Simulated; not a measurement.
# MnAu4: parallel and opposed starts

A self-consistent run ends on one state, which hangs on the start. Several orders of MnAu4 are therefore started and their energies compared.

Program: an electronic-structure code. Level of theory: LDA; plane-wave spin-polarised DFT, collinear, default PAW files, self-consistent single point. Results are calculated unless marked as measured.

## (1) The structure

The structure is tetragonal, space group I4/m (No. 87). Conventional cell: a = 6.531 Å, b = 6.531 Å, c = 4.002 Å, α = 90.00°, β = 90.00°, γ = 90.00°. Nearest to Mn lie 12 Au at 2.86 to 2.93 Å. Nearest to Au lie 9 Au at 2.85 to 2.98 Å and 3 Mn at 2.86 to 2.93 Å. Farther neighbours are not listed.

## (2) Order 1, typed as ferro +

A self-consistent run from these starting moments shows which magnetic state they lead to.

All moments start parallel, the simplest order.

File input.yaml:

```yaml
crystal:
  lattice:
    - [-3.2652766479, 3.2652766479, 2.0010586799]
    - [3.2652766479, -3.2652766479, 2.0010586799]
    - [3.2652766479, 3.2652766479, -2.0010586799]
  atoms:
    - { symbol: Mn, position: [0.0, 0.0, 0.0], spin: 3.5 }
    - { symbol: Au, position: [0.60154496, 0.79538826, 0.39693323] }
    - { symbol: Au, position: [0.79538826, 0.39845504, 0.1938433] }
    - { symbol: Au, position: [0.20461174, 0.60154496, 0.8061567] }
    - { symbol: Au, position: [0.39845504, 0.20461174, 0.60306677] }
magnetization:
  spin_polarized: true
kpoints:
  mp_grid: { grid: [14, 14, 14] }
hamiltonian:
  xc: lda
scf:
  occupations: { method: fermi_dirac, width: 0.1 }
  lower_state_search: "off"
checkpoint:
  write: ground.run
  compress: false
  write_wavefunctions: false
  write_every: 100000
```

Started as:

```bash
dft run input.yaml --threads 4 --pin off --max-ram 8192MiB --backend cpu --events-out ev --progress --plain --runs-dir out
```

Numbers of over 12 decimals in the logs are rounded to 6 here.

What it wrote:

```text
Engine: dft, aarch64-unknown-linux-gnu
Pseudopotentials: kind: paw
Pseudopotential: Mn, paw, valence charge 15, recommended cutoff 420 eV (normal), Mn.paw
Pseudopotential: Au, paw, valence charge 19, recommended cutoff 420 eV (normal), Au.paw
Functional definition: SPW92
  exchange = slater_x
  correlation = pw_c
Crystal: 5 atoms, lattice volume = 85.341 Å³
Basis set: ecut = 420 eV, 1671 PW (Γ)
Bands: 57, of which v1, the nominal top of the filled ones, is band 46 counted from 1 (45 counted from 0)
Symmetry: 8 space group operations
Space group: I4/m (ITA 87), of the structure as read, at distance tolerance 4.4e-5 Å
Magnetic group: BNS 87.75 (UNI 735), of the structure as read, at distance tolerance 4.4e-5 Å
k-points: 376 of 2744
Non-local potential: Mn, projectors of the file, l = 0: 3, l = 1: 2, l = 2: 3, l = 3: 1
Non-local potential: Au, projectors of the file, l = 0: 3, l = 1: 2, l = 2: 2, l = 3: 1
PAW form: soft (Blöchl's): semilocal exchange-correlation on the pseudo side does not see the compensation charge
PAW frozen core: Mn, regenerated for the run's functional, and the local potential with it (the file was generated under x = pbe(κ = 0.804, μ = 0.219515), c = pbe(β = 0.066725))
PAW frozen core: Au, regenerated for the run's functional, and the local potential with it (the file was generated under x = pbe(κ = 0.804, μ = 0.219515), c = pbe(β = 0.066725))
PAW one-centre angular grid: Mn, 590 points (default); XC on 64 Gauss nodes
PAW one-centre angular grid: Au, 590 points (default); XC on 64 Gauss nodes
Initial density: superposition of atomic densities (chi_scale 0.1, normalization cell, long waves kept (reshape's long-wave potential 0.01 eV rms))
Starting moments: Σ|m| = 3.5 μB on 1 of 5 sites
Initial wavefunctions: pseudopotential atomic-orbital guess
Functional: x = slater, c = lda
SCF iter   1: F=—  HF=-55329.177161 eV  |F-HF|=—  |Δ(HF+E_count)|=         —  Δρ=3.55e-1 (↑1.45e-1 ↓3.55e-1)  dr2=2.94e2  dr2_m=1.15e1  M=0.162 μB ∫|m|=0.289 μB  β_m=0.30  ethr=3.10e-3  ⟨swp⟩=5.6  Hψ=135352  notcnv=0  defer=524
preconditioner: auto → Kerker (q_TF=auto, 2.758 Å⁻¹)  [metal: Δε(μ)=0.001 eV  Ē_g=9.011 eV  σ=0.100 eV  W_gap=0.00  n_scr=36 (ndim 8)  ℏωp=28.7 eV  f_vac=0.000  D(μ)=6.26/eV (n_scr^D=62)]
spin=Collinear: Kerker preconditioning applied to the charge; magnetization (m = ρ↑ − ρ↓) channel mixes plain (no charge-response kernel on spin).
SCF iter   2: F=—  HF=-55305.816333 eV  |F-HF|=—  |Δ(HF+E_count)|=    2.34e1  Δρ=1.28e-1 (↑1.28e-1 ↓8.75e-2)  dr2=2.73e1  dr2_m=3.71e-1  M=3.360 μB ∫|m|=3.463 μB  β_m=0.30  ethr=3.10e-3  ⟨swp⟩=4.0  Hψ=102822  notcnv=0  defer=1959
SCF iter   3: F=—  HF=-55301.735426 eV  |F-HF|=—  |Δ(HF+E_count)|=    4.08e0  Δρ=4.18e-2 (↑2.52e-2 ↓4.18e-2)  dr2=3.66e0  dr2_m=2.12e-1  M=3.705 μB ∫|m|=3.896 μB  β_m=0.30  ethr=3.10e-3  ⟨swp⟩=3.7  Hψ=94911  notcnv=0  defer=1764
SCF iter   4: F=—  HF=-55300.992876 eV  |F-HF|=—  |Δ(HF+E_count)|=   7.43e-1  Δρ=3.84e-2 (↑3.84e-2 ↓9.89e-3)  dr2=2.35e0  dr2_m=3.18e-1  M=3.685 μB ∫|m|=3.897 μB  β_m=0.30  ethr=3.10e-3  ⟨swp⟩=2.4  Hψ=78404  notcnv=0  defer=1819
SCF iter   5: F=—  HF=-55301.086751 eV  |F-HF|=—  |Δ(HF+E_count)|=   9.39e-2  Δρ=4.50e-2 (↑1.40e-2 ↓4.50e-2)  dr2=2.70e0  dr2_m=2.51e-1  M=3.947 μB ∫|m|=4.152 μB  β_m=0.30  ethr=2.58e-3  ⟨swp⟩=3.1  Hψ=73567  notcnv=0  defer=1819
SCF iter   6: F=—  HF=-55300.856036 eV  |F-HF|=—  |Δ(HF+E_count)|=   2.31e-1  Δρ=2.68e-2 (↑1.26e-2 ↓2.68e-2)  dr2=3.40e-1  dr2_m=2.89e-1  M=4.006 μB ∫|m|=4.238 μB  β_m=0.30  ethr=2.58e-3  ⟨swp⟩=2.0  Hψ=57846  notcnv=0  defer=1807
SCF iter   7: F=—  HF=-55300.838129 eV  |F-HF|=—  |Δ(HF+E_count)|=   1.79e-2  Δρ=1.64e-2 (↑1.64e-2 ↓1.26e-2)  dr2=2.12e-2  dr2_m=1.63e-1  M=3.981 μB ∫|m|=4.230 μB  β_m=0.30  ethr=3.74e-4  ⟨swp⟩=2.1  Hψ=49582  notcnv=0  defer=1807
Mixer restart at iter 7: flushing history
spin-set hold released at iteration 7 (the charge has settled, or the pull on large starting moments outlasts its swing): the magnetisation degrees of freedom join the quasi-Newton model from the next iteration; the mixer history was flushed
SCF iter   8: F=—  HF=-55300.849721 eV  |F-HF|=—  |Δ(HF+E_count)|=   1.16e-2  Δρ=1.14e-2 (↑1.11e-2 ↓1.14e-2)  dr2=2.68e-3  dr2_m=9.82e-2  M=4.011 μB ∫|m|=4.267 μB  β_m=0.65  ethr=2.33e-5  ⟨swp⟩=2.0  Hψ=59504  notcnv=0  defer=1802
SCF iter   9: F=—  HF=-55300.885089 eV  |F-HF|=—  |Δ(HF+E_count)|=   3.54e-2  Δρ=8.55e-3 (↑8.55e-3 ↓3.72e-3)  dr2=1.16e-1  dr2_m=4.93e-3  M=4.035 μB ∫|m|=4.313 μB  β_m=0.52  ethr=2.95e-6  ⟨swp⟩=2.5  Hψ=81991  notcnv=0  defer=1802
SCF iter  10: F=—  HF=-55300.869966 eV  |F-HF|=—  |Δ(HF+E_count)|=   1.51e-2  Δρ=3.59e-4 (↑2.76e-4 ↓3.59e-4)  dr2=3.74e-4  dr2_m=2.53e-5  M=4.075 μB ∫|m|=4.356 μB  β_m=0.65  ethr=2.95e-6  ⟨swp⟩=2.1  Hψ=83942  notcnv=0  defer=1803
SCF iter  11: F=—  HF=-55300.869911 eV  |F-HF|=—  |Δ(HF+E_count)|=   5.54e-5  Δρ=1.24e-4 (↑1.15e-4 ↓1.24e-4)  dr2=9.51e-5  dr2_m=1.06e-6  M=4.074 μB ∫|m|=4.354 μB  β_m=0.82  ethr=4.11e-7  ⟨swp⟩=2.0  Hψ=67432  notcnv=0  defer=1803
SCF iter  12: F=—  HF=-55300.869890 eV  |F-HF|=—  |Δ(HF+E_count)|=   2.08e-5  Δρ=4.18e-5 (↑4.05e-5 ↓4.18e-5)  dr2=1.26e-5  dr2_m=3.43e-8  M=4.073 μB ∫|m|=4.354 μB  β_m=0.89  ethr=1.04e-7  ⟨swp⟩=1.0  Hψ=41293  notcnv=0  defer=1803
SCF iter  13: F=—  HF=-55300.869888 eV  |F-HF|=—  |Δ(HF+E_count)|=   2.22e-6  Δρ=1.01e-5 (↑6.40e-6 ↓1.01e-5)  dr2=1.55e-7  dr2_m=1.97e-8  M=4.073 μB ∫|m|=4.353 μB  β_m=0.94  ethr=1.38e-8  ⟨swp⟩=1.5  Hψ=43560  notcnv=0  defer=1803
SCF iter  14: F=—  HF=-55300.869888 eV  |F-HF|=—  |Δ(HF+E_count)|=   4.50e-8  Δρ=8.24e-6 (↑8.24e-6 ↓6.63e-6)  dr2=2.09e-7  dr2_m=1.23e-9  M=4.073 μB ∫|m|=4.353 μB  β_m=0.94  ethr=1.10e-10  ⟨swp⟩=9.5  Hψ=138351  notcnv=0
SCF iter  15: F=-55300.869888 eV  HF=-55300.869888 eV  |F-HF|=9.42e-9  |Δ(HF+E_count)|=   2.60e-8  Δρ=2.04e-6 (↑2.04e-6 ↓1.69e-6)  dr2=1.17e-8  dr2_m=6.61e-11  M=4.073 μB ∫|m|=4.353 μB  ethr=1.10e-10  ⟨swp⟩=1.0  Hψ=107567  notcnv=0
SCF 1 converged in 15 iterations: F = -55300.869888 eV  dr2 = 1.17e-8
  greatest PAW one-centre occupation: 1.003 electrons in one spin orbital (limit 2), on the Mn atom at site 0 (counted from 0), in its partial waves of l = 1
SCF converged after 15 iterations
Magnetization: 4.0730 μB (47.5365 up, 43.4635 down)
Absolute magnetization: 4.3578 μB (∫|ρ↑−ρ↓|, with the PAW one-centre terms)
Spin contamination: 0.2621 ħ² per cell (⟨S²⟩ above its minimum at these occupations)
Per-site moments (μB) at R_I (Å): [(3.913319, 1.178713), (0.027848, 1.175107), (0.027848, 1.175107), (0.027848, 1.175107), (0.027848, 1.175107)]
Free energy (F): -55300.869888 eV
Harris-Foulkes:  -55300.869888 eV  (|F-HF|=9.42e-9)
Internal energy: -55300.816210 eV  (E = F + TS)
E sigma→0 (E₀):  -55300.843049 eV
Entropy (-TS):   -0.053678 eV (-10.736 meV/atom)
Fermi energy:    18.625410 eV
--- Per-component energies (eV) ---
  E_band       = -1170.783343
  E_kinetic    = 2716.889216
  E_local      = -8972.905249  (includes V_loc(G=0)·N_el)
  E_nonlocal   = 575.796503
  E_hartree    = 3761.668855
  E_xc         = -1017.021385
  E_vxc        = -1241.797179  (∫ρ·V_xc dr)
  E_paw        = -38939.193785  (= ΣΔE_a)
  E_vpaw       = -1772.113345  (= ΣTr[D̂ρ^β])
  E_aug_tail   = 0.005259  (compensation charges beyond the density's cutoff)
  E_ewald      = -13428.530447
  E_core_change = 2.474824  (= ΣΔE_core)
  E_smearing   = -0.053678  (= −TS)
  E_closure    = -0.000000  (closes the sum)
  Σ components = -55300.869888   (vs F -55300.869888, Δ=0.00e0)
```

Wall time 58 s (4 threads of Arm Neoverse V2, shared host); peak memory 2.1 GiB.

Reading the cycles: dr2 is the Hartree energy of the density residual (eV), the measure of convergence; HF is the Harris–Foulkes estimate of the energy, which meets the free energy F at convergence.

Site moment by atom:

```csv
atom,site moment (μB)
Mn1,3.91
Au2,0.03
Au3,0.03
Au4,0.03
Au5,0.03
```

The run ends ferromagnetic, with moments up to 3.91 μB.

## (3) Start 2: antiferro q=(1/2,1/2,1/2) +−

Wavevectors q are in fractions of the reciprocal vectors of the first cell as typed.

Opposed moments come next; the k mesh has the same density, so that energies compare.

This order needs a doubled cell of 10 atoms.

input.yaml, the sections that differ from step 2:

```yaml
crystal:
  lattice:
    - [-6.5305532958, 6.5305532958, 4.0021173598]
    - [0.0, 0.0, 4.0021173598]
    - [0.0, 6.5305532958, 0.0]
  atoms:
    - { symbol: Mn, position: [0.0, 0.0, 0.0], spin: 3.5 }
    - { symbol: Mn, position: [0.5, 0.0, 0.0], spin: -3.5 }
    - { symbol: Au, position: [0.704611735, 0.79538826, 0.39693323] }
    - { symbol: Au, position: [0.204611735, 0.79538826, 0.39693323] }
    - { symbol: Au, position: [0.10154496, 0.39845504, 0.1938433] }
    - { symbol: Au, position: [0.60154496, 0.39845504, 0.1938433] }
    - { symbol: Au, position: [0.39845504, 0.60154496, 0.8061567] }
    - { symbol: Au, position: [0.89845504, 0.60154496, 0.8061567] }
    - { symbol: Au, position: [0.795388265, 0.20461174, 0.60306677] }
    - { symbol: Au, position: [0.295388265, 0.20461174, 0.60306677] }
kpoints:
  mp_grid: { grid: [7, 14, 14] }
# magnetization, hamiltonian, scf, checkpoint: as in step 2
```

What it wrote:

```text
[...]
Crystal: 10 atoms, lattice volume = 170.683 Å³
Basis set: ecut = 420 eV, 3329 PW (Γ)
Bands: 114, of which v1, the nominal top of the filled ones, is band 91 counted from 1 (90 counted from 0)
[... 1 set-up line as in the run before ...]
[...]
k-points: 204 of 1372
[...]
Starting moments: Σ|m| = 7 μB on 2 of 10 sites
Starting magnetic order: antiferromagnet; a translation exchanges its spin sublattices: spin-degenerate at every k-point
[...]
SCF iter   1: F=—  HF=-110658.359485 eV  |F-HF|=—  |Δ(HF+E_count)|=         —  Δρ=2.71e-1 (↑2.71e-1 ↓2.71e-1)  dr2=5.87e2  dr2_m=2.29e1  M=0.000 μB ∫|m|=0.573 μB  β_m=0.30  ethr=3.10e-3  ⟨swp⟩=4.3  Hψ=70879  notcnv=0  defer=974
[...]
SCF iter  14: F=-110601.546865 eV  HF=-110601.546865 eV  |F-HF|=8.25e-8  |Δ(HF+E_count)|=   7.35e-8  Δρ=3.47e-6 (↑3.47e-6 ↓3.47e-6)  dr2=8.87e-8  dr2_m=3.26e-10  M=0.000 μB ∫|m|=8.685 μB  ethr=5.49e-11  ⟨swp⟩=9.4  Hψ=97754  notcnv=0
SCF 1 converged in 14 iterations: F = -110601.546865 eV  dr2 = 8.87e-8
[...]
SCF converged after 14 iterations
Magnetization: 0.0000 μB (91.0000 up, 91.0000 down)
Absolute magnetization: 8.6964 μB (∫|ρ↑−ρ↓|, with the PAW one-centre terms)
[...]
Per-site moments (μB) at R_I (Å): [(3.969469, 1.178713), (-3.969469, 1.178713), (0.018716, 1.175107), (-0.018716, 1.175107), (0.018716, 1.175107), (-0.018716, 1.175107), (-0.018716, 1.175107), (0.018716, 1.175107), (-0.018716, 1.175107), (0.018716, 1.175107)]
Free energy (F): -110601.546865 eV
[...]
Internal energy: -110601.416724 eV  (E = F + TS)
E sigma→0 (E₀):  -110601.481794 eV
Entropy (-TS):   -0.130141 eV (-13.014 meV/atom)
Fermi energy:    18.687006 eV
[...]
```

The job ended after 77 s (4 threads; peak memory 3.8 GiB).

Site moment by atom:

```csv
atom,site moment (μB)
Mn1,3.97
Mn2,-3.97
Au3,0.02
Au4,-0.02
Au5,0.02
Au6,-0.02
Au7,-0.02
Au8,0.02
Au9,-0.02
Au10,0.02
```

The run ends antiferromagnetic, with moments up to 3.97 μB, 19.3 meV an atom above the first run in free energy.

## (4) Order 3, typed as antiferro q=(0,0,1/2) +−

The density is converged from the given moments; the state reached depends on that start.

This order needs a doubled cell of 10 atoms.

This run holds the same structure in another cell (a 10.065 → 5.033 Å, b 4.002 → 5.033 Å, c 6.531 → 10.065 Å, α 90.0 → 99.1°, β 49.5 → 99.1°, γ 66.6 → 133.1°).

input.yaml, the sections that differ from step 3:

```yaml
crystal:
  lattice:
    - [-3.2652766479, 3.2652766479, 2.0010586799]
    - [3.2652766479, -3.2652766479, 2.0010586799]
    - [6.5305532958, 6.5305532958, -4.0021173598]
  atoms:
    - { symbol: Mn, position: [0.0, 0.0, 0.0], spin: 3.5 }
    - { symbol: Mn, position: [0.0, 0.0, 0.5], spin: -3.5 }
    - { symbol: Au, position: [0.60154496, 0.79538826, 0.198466615] }
    - { symbol: Au, position: [0.60154496, 0.79538826, 0.698466615] }
    - { symbol: Au, position: [0.79538826, 0.39845504, 0.09692165] }
    - { symbol: Au, position: [0.79538826, 0.39845504, 0.59692165] }
    - { symbol: Au, position: [0.20461174, 0.60154496, 0.40307835] }
    - { symbol: Au, position: [0.20461174, 0.60154496, 0.90307835] }
    - { symbol: Au, position: [0.39845504, 0.20461174, 0.301533385] }
    - { symbol: Au, position: [0.39845504, 0.20461174, 0.801533385] }
kpoints:
  mp_grid: { grid: [14, 14, 7] }
# magnetization, hamiltonian, scf, checkpoint: as in step 3
```

What it wrote:

```text
[...]
Crystal: 10 atoms, lattice volume = 170.683 Å³
Basis set: ecut = 420 eV, 3339 PW (Γ)
Bands: 114, of which v1, the nominal top of the filled ones, is band 91 counted from 1 (90 counted from 0)
Symmetry: 4 space group operations
[...]
k-points: 372 of 1372
[...]
Starting moments: Σ|m| = 7 μB on 2 of 10 sites
[...]
Per-site moments (μB) at R_I (Å): [(3.947815, 1.178713), (-3.947815, 1.178713), (0.016618, 1.175107), (-0.016618, 1.175107), (0.046061, 1.175107), (-0.046061, 1.175107), (-0.046061, 1.175107), (0.046061, 1.175107), (-0.016618, 1.175107), (0.016618, 1.175107)]
Free energy (F): -110601.579233 eV
[...]
Internal energy: -110601.442935 eV  (E = F + TS)
E sigma→0 (E₀):  -110601.511084 eV
Entropy (-TS):   -0.136298 eV (-13.630 meV/atom)
Fermi energy:    18.680839 eV
[...]
[key lines of the parts left out:]
SCF converged after 14 iterations
Magnetization: 0.0000 μB (91.0000 up, 91.0000 down)
```

Elapsed: 1.8 min, on 4 threads; peak memory 6.2 GiB; 7.3 min of CPU time.

Site moment by atom:

```csv
atom,site moment (μB)
Mn1,3.95
Mn2,-3.95
Au3,0.02
Au4,-0.02
Au5,0.05
Au6,-0.05
Au7,-0.05
Au8,0.05
Au9,-0.02
Au10,0.02
```

The run ends antiferromagnetic, with moments up to 3.95 μB, 16.1 meV an atom above the first run in free energy.

## (5) Run 4 (antiferro q=(0,1/2,0) +−)

This order needs a doubled cell of 10 atoms.

This run holds the same structure in another cell (b 5.033 → 10.065 Å, c 10.065 → 5.033 Å).

input.yaml, the sections that differ from step 4:

```yaml
crystal:
  lattice:
    - [-3.2652766479, 3.2652766479, 2.0010586799]
    - [6.5305532958, -6.5305532958, 4.0021173598]
    - [3.2652766479, 3.2652766479, -2.0010586799]
  atoms:
    - { symbol: Mn, position: [0.0, 0.0, 0.0], spin: 3.5 }
    - { symbol: Mn, position: [0.0, 0.5, 0.0], spin: -3.5 }
    - { symbol: Au, position: [0.60154496, 0.39769413, 0.39693323] }
    - { symbol: Au, position: [0.60154496, 0.89769413, 0.39693323] }
    - { symbol: Au, position: [0.79538826, 0.19922752, 0.1938433] }
    - { symbol: Au, position: [0.79538826, 0.69922752, 0.1938433] }
    - { symbol: Au, position: [0.20461174, 0.30077248, 0.8061567] }
    - { symbol: Au, position: [0.20461174, 0.80077248, 0.8061567] }
    - { symbol: Au, position: [0.39845504, 0.10230587, 0.60306677] }
    - { symbol: Au, position: [0.39845504, 0.60230587, 0.60306677] }
kpoints:
  mp_grid: { grid: [14, 7, 14] }
# magnetization, hamiltonian, scf, checkpoint: as in step 4
```

What it wrote:

```text
[... 7 set-up lines as in the run before ...]
name one with --spill-dir DIR, on a local disk that has 1.87 GiB free on top of a fifth of its size, which is kept free (a 1 TiB disk: 206.67 GiB free)
with nothing else changed it takes a maximum of at least 8.37 GiB, with nothing to spare, and 9.21 GiB leaves up to a tenth: --max-ram 9.21GiB where that set the maximum, else more of the term that did, and with no share typed, where 9.21 GiB is over 0.88 of the host's memory or its container's limit, a share of 0.88 or more that holds the maximum too (--max-ram-frac F), where one does; The budget is ten elevenths of [...]
```

Wall time 1.9 s (4 threads); peak memory 0.31 GiB.

The input was rejected at the start.

## (6) Energies of the orders

Lowest of the starts tried; no proof of the ground state. Ranking, by row:

```csv
typed order,final state,order kept,energy over the lowest (meV an atom),energy (meV a magnetic atom),largest moment (μB),net moment (μB a cell),atoms
ferro +,ferromagnetic,yes,0,0,3.913,4.073,5
"antiferro q=(0,0,1/2) +-",antiferromagnetic,yes,16.05,80.27,3.948,0,10
"antiferro q=(1/2,1/2,1/2) +-",antiferromagnetic,yes,19.29,96.45,3.969,0,10
```

## (7) What came out

| Property | Result |
| --- | --- |
| lowest state found | ferromagnetic (typed ferro +) |
| largest site moment in that state | 3.91 μB |
| net moment a cell in that state | 4.07 μB |
| next state | antiferromagnetic, 80.3 meV a magnetic atom higher |

Of the runs that finished, the ferromagnetic state from the start «ferro +» lies lowest, with moments up to 3.91 μB, 80 meV a magnetic atom below the next, an antiferromagnetic state. The moments on Mn change by no more than 2 % between the orders, so they keep their size. Not in the ranking, since the run did not finish: «antiferro q=(0,1/2,0) +−».

Caveats: Only free energies at a smearing of 0.1 eV are compared; with states at the Fermi level the differences shift at zero width. Only 3 distinct collinear end states were compared; further patterns, canted and longer-period orders are not in the ranking. The cell is a computed entry of a database, at its computed volume; whether it is the phase that this substance takes at low temperature was not checked, so the results belong to this structure alone. The program's own search for lower states was off in the run that this rests on.

[Logs and program files are shortened in this print: banners, set-up blocks, solver, clock and traceback lines can be left out without a mark of their own.]

[Logs are printed without paths, hosts, clocks, repeated set-up lines and the standing remarks that a program may print on its own settings, such as how far it seeks lower states.]

[Hosts, paths, dates, database ids (printed as entryN), source tags and the programs' standing remarks are cut or masked in the printed files.]

[Where a cell is said to come from a database of computed structures, the database is the Materials Project.]
